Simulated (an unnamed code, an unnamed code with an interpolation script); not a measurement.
# Na3P (P6_3/mmc): quasiparticle bands by Wannier interpolation

Wanted: quasiparticle gap and band widths of Na3P (P6_3/mmc) over the whole zone.

Calculated with the unnamed code; LDA, Wannier functions and G0W0, plane waves, PAW.

### Step 1. Set-up

Symmetry: P6_3/mmc, No. 194, hexagonal system. Conventional cell: a = 4.980 Å, b = 4.980 Å, c = 8.797 Å, α = 90.00°, β = 90.00°, γ = 120.00°. Nearest to Na lie 3 P at 2.88 Å and 6 Na at 3.23 Å. Na has 4 P at 2.93 to 3.23 Å and 7 Na at 2.94 to 3.23 Å nearest. Nearest to P lie 11 Na at 2.88 to 3.23 Å. Farther neighbours are not listed.

As a file:

```cif
data_structure
_symmetry_space_group_name_H-M 'P6_3/mmc'
_symmetry_Int_Tables_number 194
_cell_length_a 4.9800
_cell_length_b 4.9800
_cell_length_c 8.7970
_cell_angle_alpha 90.000
_cell_angle_beta 90.000
_cell_angle_gamma 120.000
_cell_volume 188.94
loop_
_atom_site_label
_atom_site_type_symbol
_atom_site_symmetry_multiplicity
_atom_site_Wyckoff_symbol
_atom_site_fract_x
_atom_site_fract_y
_atom_site_fract_z
_atom_site_occupancy
Na1 Na 2 b 0.00000 0.00000 0.25000 1
Na2 Na 4 f 0.33333 0.66667 0.58300 1
P1 P 2 c 0.33333 0.66667 0.25000 1
```

The cell and positions come from the Crystallography Open Database and are kept as given unless a step says otherwise.

### Step 2. LDA bands

The cheap functional maps the bands first; the places of the edges decide which points the dearer methods must see.

This step: DFT, LDA, plane waves, PAW; PAW set soft_1.

input.yaml

```yaml
crystal:
  lattice:
    - [4.98, 0.0, 0.0]
    - [-2.49, 4.3128065108, 0.0]
    - [0.0, 0.0, 8.797]
  atoms:
    - { symbol: Na, position: [0.0, 0.0, 0.25] }
    - { symbol: Na, position: [0.0, 0.0, 0.75] }
    - { symbol: Na, position: [0.3333333333, 0.6666666667, 0.583] }
    - { symbol: Na, position: [0.6666666667, 0.3333333333, 0.083] }
    - { symbol: Na, position: [0.3333333333, 0.6666666667, 0.917] }
    - { symbol: Na, position: [0.6666666667, 0.3333333333, 0.417] }
    - { symbol: P, position: [0.3333333333, 0.6666666667, 0.25] }
    - { symbol: P, position: [0.6666666667, 0.3333333333, 0.75] }
kpoints:
  mp_grid: { grid: [6, 6, 2] }
  band_path:
    path:
      - [[0.0, 0.0, 0.0], [0.5, 0.0, 0.0], [0.33333333, 0.33333333, 0.0], [0.0, 0.0, 0.0], [0.0, 0.0, 0.5], [0.5, 0.0, 0.5], [0.33333333, 0.33333333, 0.5], [0.0, 0.0, 0.5]]
      - [[0.5, 0.0, 0.5], [0.5, 0.0, 0.0]]
      - [[0.33333333, 0.33333333, 0.5], [0.33333333, 0.33333333, 0.0]]
    npoints: 10
hamiltonian:
  xc: lda
  pseudopotentials: { kind: paw, paw: { folder: soft_1 }, xc_functional: pbe }
scf:
  occupations: { method: fermi_dirac, width: 0.02 }
  n_extra_bands: 100
output:
  eigenvalues: true
  forces: true
  stress: true
  fatbands: true
  write_density: true
  write_potential: true
  elf: true
  volumetric_format: npy
```

The run is started by

```
$ dft run input.yaml --threads 2 --pin off --max-ram 92160MiB --backend cuda --events-out ev --progress --plain --runs-dir out --devices 1 --max-vram 13GiB
```

Numbers of over 12 decimals in the logs are rounded to 6 here.

Log:

```text
scf.n_extra_bands = 100 over 32 filled bands (N_el = 64.0): the run solves 132 bands
GPUs: using 1 of 1 available (devices: 1).
Engine: dft, x86_64-unknown-linux-gnu
Pseudopotentials: kind: paw
Pseudopotential: Na, paw, valence charge 9, recommended cutoff 420 eV (normal), soft_1/Na.paw
Pseudopotential: P, paw, valence charge 5, recommended cutoff 420 eV (normal), soft_1/P.paw
Functional definition: SPW92
  exchange = slater_x
  correlation = pw_c
device memory: the entry about to start is reckoned to put 4.3 GiB on a device that reports 42.2 GiB free (of which the cap on the GPU budget leaves the run 13.0 GiB)
GPU FFT provider: cuFFT
GPU libraries: cuBLAS 13.8.2, cuFFT 12.4.0, cuSOLVER 12.3.4
Crystal: 8 atoms, lattice volume = 188.940 Å³
Basis set: ecut = 420 eV, 3695 PW (Γ)
Bands: 132, of which v1, the nominal top of the filled ones, is band 32 counted from 1 (31 counted from 0)
Symmetry: 24 space group operations
Space group: P63/mmc (ITA 194), of the structure as read, at distance tolerance 5.7e-5 Å
k-points: 14 of 72
Non-local potential: Na, projectors of the file, l = 0: 3, l = 1: 2, l = 2: 1
Non-local potential: P, projectors of the file, l = 0: 2, l = 1: 2, l = 2: 1
PAW form: soft (Blöchl's): semilocal exchange-correlation on the pseudo side does not see the compensation charge
PAW frozen core: Na, regenerated for the run's functional, and the local potential with it (the file was generated under x = pbe(κ = 0.804, μ = 0.219515), c = pbe(β = 0.066725))
PAW frozen core: P, regenerated for the run's functional, and the local potential with it (the file was generated under x = pbe(κ = 0.804, μ = 0.219515), c = pbe(β = 0.066725))
PAW one-centre angular grid: Na, 110 points (default); XC on 64 Gauss nodes
PAW one-centre angular grid: P, 110 points (default); XC on 64 Gauss nodes
Initial density: superposition of atomic densities (chi_scale 0.1, normalization cell, long waves kept (reshape's long-wave potential 0.00 eV rms))
Initial wavefunctions: pseudopotential atomic-orbital guess
GPU buffer pool allocated for 77760 grid points (all kernels)
GPU transforms: local potential and band sums: pruned to the plane-wave sphere, on 36×36×60
Functional: x = slater, c = lda
SCF iter   1: F=—  HF=-10254.810600 eV  |F-HF|=—  |Δ(HF+E_count)|=         —  Δρ=1.86e-2  dr2=1.31e0  ethr=3.10e-3  ⟨swp⟩=7.4  Hψ=6935  notcnv=0  defer=1143
preconditioner: auto → Resta (q_TF=auto, 2.278 Å⁻¹)  ε∞=1.2  [insulator: Δε(μ)=0.730 eV  Ē_g=22.525 eV  σ=0.020 eV  W_gap=1.00  n_scr=36 (ndim 8)  ℏωp=10.8 eV  f_vac=0.000  D(μ)=0.00/eV (n_scr^D=0)  ε∞_Penn≈1.2]
SCF iter   2: F=—  HF=-10254.538615 eV  |F-HF|=—  |Δ(HF+E_count)|=   2.72e-1  Δρ=8.23e-3  dr2=3.06e-1  ethr=2.04e-3  ⟨swp⟩=1.0  Hψ=2128  notcnv=0  defer=1190
SCF iter   3: F=—  HF=-10254.470952 eV  |F-HF|=—  |Δ(HF+E_count)|=   6.77e-2  Δρ=1.31e-3  dr2=1.82e-3  ethr=4.78e-4  ⟨swp⟩=2.0  Hψ=700  notcnv=0  defer=1304
SCF iter   4: F=—  HF=-10254.470301 eV  |F-HF|=—  |Δ(HF+E_count)|=   6.52e-4  Δρ=1.49e-4  dr2=4.02e-5  ethr=2.84e-6  ⟨swp⟩=2.0  Hψ=1035  notcnv=0  defer=1314
SCF iter   5: F=—  HF=-10254.470213 eV  |F-HF|=—  |Δ(HF+E_count)|=   8.73e-5  Δρ=1.94e-5  dr2=1.41e-6  ethr=6.29e-8  ⟨swp⟩=2.0  Hψ=1004  notcnv=0  defer=1314
SCF iter   6: F=-10254.470213 eV  HF=-10254.470213 eV  |F-HF|=1.91e-8  |Δ(HF+E_count)|=   1.60e-7  Δρ=3.29e-6  dr2=2.18e-8  ethr=1.56e-10  ⟨swp⟩=17.0  Hψ=15287  notcnv=0
SCF 1 converged in 6 iterations: F = -10254.470213 eV  dr2 = 2.18e-8
[...]
device memory: the entry about to start is reckoned to put 3.7 GiB on a device that reports 42.2 GiB free (of which the cap on the GPU budget leaves the run 13.0 GiB)
NSCF: frozen V_eff on 93 k-points
SCF converged after 6 iterations
Free energy (F): -10254.470213 eV
Harris-Foulkes:  -10254.470213 eV  (|F-HF|=1.91e-8)
Internal energy: -10254.470209 eV  (E = F + TS)
E sigma→0 (E₀):  -10254.470211 eV
Entropy (-TS):   -0.000004 eV (-0.001 meV/atom)
Fermi energy:    3.034948 eV
--- Per-component energies (eV) ---
  E_band       = -1325.930548
  E_kinetic    = 813.345427
  E_local      = -9084.715336  (includes V_loc(G=0)·N_el)
  E_nonlocal   = 1741.237939
  E_hartree    = 3108.857209
  E_xc         = -359.786375
  E_vxc        = -402.959260  (∫ρ·V_xc dr)
  E_paw        = -2706.485546  (= ΣΔE_a)
  E_vpaw       = -610.554043  (= ΣTr[D̂ρ^β])
  E_aug_tail   = 0.000112  (compensation charges beyond the density's cutoff)
  E_ewald      = -3768.003683
  E_core_change = 1.080044  (= ΣΔE_core)
  E_smearing   = -0.000004  (= −TS)
  E_closure    = -0.000000  (closes the sum)
  Σ components = -10254.470213   (vs F -10254.470213, Δ=0.00e0)
--- Forces (eV/Å), atoms counted from 1 ---
  atom   1  Na     0.00000000     0.00000000     0.00000000
  atom   2  Na     0.00000000    -0.00000000     0.00000000
  atom   3  Na    -0.00000000     0.00000000    -0.12452979
  atom   4  Na     0.00000000    -0.00000000    -0.12452979
  atom   5  Na    -0.00000000    -0.00000000     0.12452979
  atom   6  Na     0.00000000    -0.00000000     0.12452979
  atom   7  P      0.00000000     0.00000000     0.00000000
  atom   8  P      0.00000000    -0.00000000     0.00000000
  max |Σ_I F_I| component: 4.92e-18 eV/Å
--- Stress (GPa, compression-positive) ---
       -2.274653       0.000000       0.000000
        0.000000      -2.274653       0.000000
        0.000000       0.000000      -1.589715
  P = ⅓ Tr σ = -2.0463 GPa (-20.463 kbar)
--- Band table (eV; the first three rows and the last of 14) ---
  k-point 0: bands = [... 28 lower, 2.7300, 2.7300, 2.8592, 2.8592, 3.1911, 5.1436, 6.9704, 7.3696, ... 96 higher]
  k-point 1: bands = [... 28 lower, 2.7939, 2.7939, 2.7939, 2.7939, 4.6661, 4.6661, 6.8728, 6.8728, ... 96 higher]
  k-point 2: bands = [... 28 lower, 2.1584, 2.5857, 2.6842, 2.8096, 4.1498, 5.8010, 6.3531, 6.8723, ... 96 higher]
  k-point 13: bands = [... 28 lower, 1.4292, 1.4292, 2.4752, 2.4752, 5.5289, 5.5289, 5.7596, 5.7596, ... 96 higher]
```

Run time: 29 s. Hardware: 1 × NVIDIA H100 80GB HBM3 (shared by 6 runs) with 2 threads of AMD EPYC 7R13 (Zen 3), shared host; peak memory 1.1 GiB.

Numbers from this step:

```
pressure             : -2.046 GPa
filled bands         : 32
gap                  : 0.3318 eV
valence top at       : Γ
conduction bottom at : Γ
least direct gap     : 0.3318 eV
```

The gap is direct, at Γ.

The electronic bands at the labelled points (eV, zero at the top of the highest nominally filled band):

```
    point  band 29  band 30  band 31  band 32  band 33  band 34  band 35  band 36
        Γ    -0.13    -0.13     0.00     0.00     0.33     2.28     4.11     4.51
  halfway    -1.11    -0.39    -0.22    -0.11     1.75     2.95     3.00     4.12
        M    -1.13    -0.60    -0.58    -0.24     2.06     2.29     2.61     4.31
  halfway    -1.04    -1.00    -0.63    -0.62     1.92     2.92     3.20     4.10
        K    -1.47    -1.03    -0.78    -0.78     1.75     3.52     4.11     4.11
  halfway    -1.25    -0.54    -0.32    -0.25     2.06     2.74     3.60     3.71
        Γ    -0.13    -0.13     0.00     0.00     0.33     2.28     4.11     4.51
  halfway    -0.11    -0.11    -0.02    -0.02     1.04     2.21     4.00     4.33
        A    -0.07    -0.07    -0.07    -0.07     1.81     1.81     4.01     4.01
  halfway    -0.69    -0.69    -0.26    -0.26     2.24     2.24     3.69     3.69
        L    -0.58    -0.58    -0.42    -0.42     1.75     1.75     3.62     3.62
  halfway    -0.96    -0.96    -0.42    -0.42     2.13     2.13     3.67     3.67
        H    -1.43    -1.43    -0.38    -0.38     2.67     2.67     2.90     2.90
  halfway    -0.69    -0.69    -0.44    -0.44     2.38     2.38     3.69     3.69
        A    -0.07    -0.07    -0.07    -0.07     1.81     1.81     4.01     4.01
jump to L    -0.58    -0.58    -0.42    -0.42     1.75     1.75     3.62     3.62
  halfway    -0.94    -0.54    -0.48    -0.30     1.68     2.18     3.26     3.66
        M    -1.13    -0.60    -0.58    -0.24     2.06     2.29     2.61     4.31
jump to H    -1.43    -1.43    -0.38    -0.38     2.67     2.67     2.90     2.90
  halfway    -1.60    -1.17    -0.57    -0.57     2.03     3.28     3.28     3.29
        K    -1.47    -1.03    -0.78    -0.78     1.75     3.52     4.11     4.11
```

Valence density in the ac plane at fractional y = 0.333, with atoms of Na and P within 0.2 Å of it. It is the smooth field of the valence electrons, not physical close to the nuclei.

Ten steps, logarithmic in the rise over the least value, from '_' (0 e/Å³) to '@' (19 e/Å³), each cell a mean:
```
__________________..________
____________________________
______________..........____
____________..::::::::::..__
____________..::--::--::::..
__________..::::::..::--::..
__________..::::::::::--::..
____________..::::----::..__
____________....::::::....__
________________......______
____________________________
________________..::..______
______________..++##**::____
______________--%%@@%%==____
______________::##@@##--____
______________..--++--..____
____..______________________
__......____________________
____....____________________
________________..::..______
______________::++##**::____
______________--%%@@%%==____
______________::##@@##--____
______________..--==--..____
```
Columns run along a (5.0 Å), rows up along c (8.8 Å). Atoms in or near the plane, at fractional coordinates: Na at (0.67, 0.08), Na at (0.67, 0.42), P at (0.67, 0.75).

Electrostatic potential energy in the ac plane at fractional y = 0.333, with atoms of Na and P within 0.2 Å of it. With pseudopotentials it is smooth inside the atoms' cores, unlike the true potential.

Values in eV, 24 rows by 14 columns, each cell a mean:
```
  5   5   5   5   5   5   5   4   3   2   3   4   5   5
  5   5   4   5   5   6   6   6   5   5   5   6   6   6
  6   5   4   5   5   6   7   6   4   3   4   5   6   7
  6   5   5   5   6   6   6   1  -7 -14 -10   0   5   7
  6   5   5   5   6   6   3  -9 -33 -42 -36 -15   2   6
  6   5   5   5   6   6   1 -20 -43 -45 -45 -27  -2   6
  6   5   5   5   6   6   2 -15 -40 -45 -43 -22   0   6
  6   5   5   5   6   6   5  -3 -18 -29 -22  -6   4   6
  6   5   4   5   6   6   6   5   1  -2   0   4   6   7
  6   5   4   5   5   6   7   6   5   5   5   6   7   6
  5   5   5   5   5   6   6   5   4   4   4   5   6   6
  5   5   5   5   5   5   4   3  -1  -5  -2   2   4   5
  6   6   6   6   6   5   3  -4 -28 -43 -33  -7   2   4
  6   6   6   6   6   5   2 -11 -45 -51 -50 -19   1   4
  6   7   7   7   6   5   3  -8 -38 -50 -43 -13   2   5
  6   6   6   6   6   6   4   0 -10 -22 -14  -1   3   5
  6   6   6   6   6   6   5   4   2   0   1   3   5   6
  6   6   5   5   6   6   6   5   4   3   3   4   6   6
  6   6   5   6   6   6   6   4   3   2   3   4   5   6
  6   6   6   6   6   6   5   2  -2  -7  -3   1   4   6
  6   7   7   7   6   5   3  -4 -26 -43 -32  -7   2   5
  6   6   7   7   6   5   2 -11 -45 -51 -49 -19   1   4
  6   6   6   6   6   5   2  -8 -40 -50 -44 -14   1   4
  5   5   5   5   5   5   4   0 -10 -22 -13  -1   3   5
```
Columns run along a (5.0 Å; values clipped at the 3rd and 97th percentile), rows up along c (8.8 Å). Atoms in or near the plane, at fractional coordinates: Na at (0.67, 0.08), Na at (0.67, 0.42), P at (0.67, 0.75).

### Step 3. Wannier functions (Na:3s P:3p) on 12×12×4

Localised functions give a small Hamiltonian that interpolates between mesh points at no cost.

This step: maximally localised Wannier functions, LDA, plane waves, PAW; PAW set soft_1.

input.yaml, the sections that differ from step 2:

```yaml
kpoints:
  mp_grid: { grid: [6, 6, 2] }
scf:
  occupations: { method: fixed }
  n_extra_bands: 100
output:
  wannier:
    kmesh: [12, 12, 4]
    projections: [{ species: Na, l: s, shell: 3 }, { species: P, l: p, shell: 3 }]
    minimise: true
    write_hr: true
    seedname: w
    conv_tol: 1.0e-06
    max_iter: 20000
    stability_check: false
    disentanglement:
      window: [0.5, 12.5]
      frozen_window: [0.5, 4.59]
      conv_tol: 1.0e-08
# crystal, hamiltonian: as in step 2
```

Log:

```text
[...]
GPUs: using 1 of 1 available (devices: 1).
[...]
GPU FFT provider: cuFFT
GPU libraries: cuBLAS 13.8.2, cuFFT 12.4.0, cuSOLVER 12.3.4
Crystal: 8 atoms, lattice volume = 188.940 Å³
Basis set: ecut = 420 eV, 3695 PW (Γ)
Bands: 132, of which v1, the nominal top of the filled ones, is band 32 counted from 1 (31 counted from 0)
Symmetry: 24 space group operations
[...]
k-points: 14 of 72
[...]
GPU buffer pool allocated for 77760 grid points (all kernels)
[...]
SCF iter   1: F=—  HF=-10254.810265 eV  |F-HF|=—  |Δ(HF+E_count)|=         —  Δρ=1.85e-2  dr2=1.30e0  ethr=3.10e-3  ⟨swp⟩=5.1  Hψ=6257  notcnv=0  defer=1348
[...]
SCF iter   7: F=-10254.470213 eV  HF=-10254.470213 eV  |F-HF|=8.23e-9  |Δ(HF+E_count)|=   3.75e-8  Δρ=1.97e-6  dr2=1.25e-8  ethr=1.56e-10  ⟨swp⟩=10.5  Hψ=13053  notcnv=0
SCF 1 converged in 7 iterations: F = -10254.470213 eV  dr2 = 1.25e-8
[...]
NSCF: frozen V_eff on 14 k-points
the band table was solved once the SCF had ended and its energy, with any forces and stress, was formed, with the checks that follow a solve (6476 applications of the Hamiltonian). They found nothing against the state; the energy, forces and stress were not computed again (output.eigenvalues in the input reference)
[...]
the Wannier pass solved 61 of the 576 points of its mesh, and has the states at the others by symmetry: states obtained by the crystal's operations at points that were solved too leave a residual of 4.51e-13 eV (read by the count's bands and the next), within 6.67e-6 eV
SCF converged after 7 iterations
Free energy (F): -10254.470213 eV
[...]
Internal energy: -10254.470213 eV  (E = F + TS)
E sigma→0 (E₀):  -10254.470213 eV
Fermi energy:    2.859193 eV
[...]
--- Band table (eV; the first three rows and the last of 14) ---
  k-point 0: bands = [... 28 lower, 2.7299, 2.7299, 2.8592, 2.8592, 3.1911, 5.1436, 6.9705, 7.3696, ... 96 higher]
  k-point 1: bands = [... 28 lower, 2.7938, 2.7938, 2.7938, 2.7938, 4.6661, 4.6661, 6.8728, 6.8728, ... 96 higher]
  k-point 2: bands = [... 28 lower, 2.1584, 2.5857, 2.6842, 2.8096, 4.1497, 5.8010, 6.3531, 6.8723, ... 96 higher]
  k-point 13: bands = [... 28 lower, 1.4292, 1.4292, 2.4751, 2.4751, 5.5289, 5.5289, 5.7596, 5.7596, ... 96 higher]
Wannier search: line search 1 of at most 20000: gauge-dependent spread (as the search counts it) 6.3174674 Å², largest recent change 1.5e0 Å² against conv_tol 1.0e-6 Å², 0 stops escaped
```

Wall time 37 s (1 × NVIDIA H100 80GB HBM3 (shared by 6 runs) with 2 threads); peak memory 2.3 GiB; 51 s of CPU time.

This step gave:

* gauge-invariant spread: 47.75 Å²
* diagonal spread: 0.3191 Å²
* off-diagonal spread: 4.208 Å²
* total spread: 52.28 Å²
* least projectability: 0.1136
* localisation steps: 43
* disentanglement steps: 801
* r.m.s. interpolation error: 0.001528 eV
* r.m.s. error near the gap: 0.001494 eV

Near the gap the model misses directly solved bands by 1.5 meV r.m.s. and by 13 meV at most in the window tested. This tests the starting bands, not the corrections carried with them.

Wannier functions, by row:

```
function  x (Å)  y (Å)  z (Å)  spread (Å²)  nearest atom  distance (Å)
       1      0      0  2.199        6.558           Na1             0
       2      0      0  6.598        6.558           Na2             0
       3      0  2.875  5.773         5.75           Na3         0.645
       4   2.49  1.438  1.375         5.75           Na4         0.645
       5      0  2.875  7.422         5.75           Na5         0.645
       6   2.49  1.438  3.024         5.75           Na6         0.645
       7      0  2.875  2.199        2.743            P7             0
       8      0  2.881  2.199        2.669            P7         0.005
       9      0   2.87  2.199        2.669            P7         0.005
      10   2.49  1.438  6.598        2.743            P8             0
      11   2.49  1.432  6.598        2.669            P8         0.005
      12   2.49  1.443  6.598        2.669            P8         0.005
```

Frozen up to 1.73 eV; above it the model need not follow the bands. Electronic bands along the path, in eV, zero at the valence-band top:

```
    point  band 29  band 30  band 31  band 32  band 33  band 34  band 35  band 36
        Γ    -0.13    -0.13     0.00     0.00     0.33     2.28     4.11     5.71
  halfway    -1.11    -0.39    -0.22    -0.11     1.80     3.30     3.88     4.18
        M    -1.13    -0.60    -0.58    -0.24     2.32     2.95     3.03     4.42
  halfway    -1.04    -1.00    -0.63    -0.62     3.02     3.56     3.78     4.37
        K    -1.47    -1.03    -0.78    -0.78     3.57     4.15     4.15     4.52
  halfway    -1.25    -0.54    -0.32    -0.25     2.19     3.82     3.92     3.93
        Γ    -0.13    -0.13     0.00     0.00     0.33     2.28     4.11     5.71
  halfway    -0.11    -0.11    -0.02    -0.02     1.04     2.21     4.00     5.02
        A    -0.07    -0.07    -0.07    -0.07     1.81     1.81     4.15     4.15
  halfway    -0.69    -0.69    -0.26    -0.26     2.32     2.32     3.81     3.81
        L    -0.58    -0.58    -0.42    -0.42     1.83     1.83     3.67     3.67
  halfway    -0.96    -0.96    -0.42    -0.42     2.51     2.51     4.07     4.07
        H    -1.43    -1.43    -0.38    -0.38     3.21     3.21     4.65     4.65
  halfway    -0.69    -0.69    -0.44    -0.44     2.51     2.51     3.96     3.96
        A    -0.07    -0.07    -0.07    -0.07     1.81     1.81     4.15     4.15
jump to L    -0.58    -0.58    -0.42    -0.42     1.83     1.83     3.67     3.67
  halfway    -0.94    -0.54    -0.48    -0.30     1.68     2.26     3.67     3.80
        M    -1.13    -0.60    -0.58    -0.24     2.32     2.95     3.03     4.42
jump to H    -1.43    -1.43    -0.38    -0.38     3.21     3.21     4.65     4.65
  halfway    -1.60    -1.17    -0.57    -0.57     3.63     3.63     3.87     4.74
        K    -1.47    -1.03    -0.78    -0.78     3.57     4.15     4.15     4.52
```

The same for Kohn-Sham, solved directly:

```
point  band 29  band 30  band 31  band 32  band 33  band 34  band 35  band 36
    Γ    -0.13    -0.13     0.00     0.00     0.33     2.28     4.11     4.51
    M    -1.13    -0.60    -0.58    -0.24     2.06     2.29     2.61     4.31
    K    -1.47    -1.03    -0.78    -0.78     1.75     3.52     4.11     4.11
    Γ    -0.13    -0.13     0.00     0.00     0.33     2.28     4.11     4.51
    A    -0.07    -0.07    -0.07    -0.07     1.81     1.81     4.01     4.01
    L    -0.58    -0.58    -0.42    -0.42     1.75     1.75     3.62     3.62
    H    -1.43    -1.43    -0.38    -0.38     2.67     2.67     2.90     2.90
    A    -0.07    -0.07    -0.07    -0.07     1.81     1.81     4.01     4.01
    L    -0.58    -0.58    -0.42    -0.42     1.75     1.75     3.62     3.62
    M    -1.13    -0.60    -0.58    -0.24     2.06     2.29     2.61     4.31
    H    -1.43    -1.43    -0.38    -0.38     2.67     2.67     2.90     2.90
    K    -1.47    -1.03    -0.78    -0.78     1.75     3.52     4.11     4.11
```

[end of part 1 of 2]

[Paths, hosts, dates, memory and timing lines, banners, echoed tables and standing remarks are left out of the program output.]

[Logs are printed without paths, hosts, clocks, repeated set-up lines and the standing remarks that a program may print on its own settings, such as how far it seeks lower states.]

[Runs of the session that timed out or met a known fault of the program may be left out.]

[Hosts, paths, dates, database ids (printed as entryN), source tags and the programs' standing remarks are cut or masked in the printed files.]
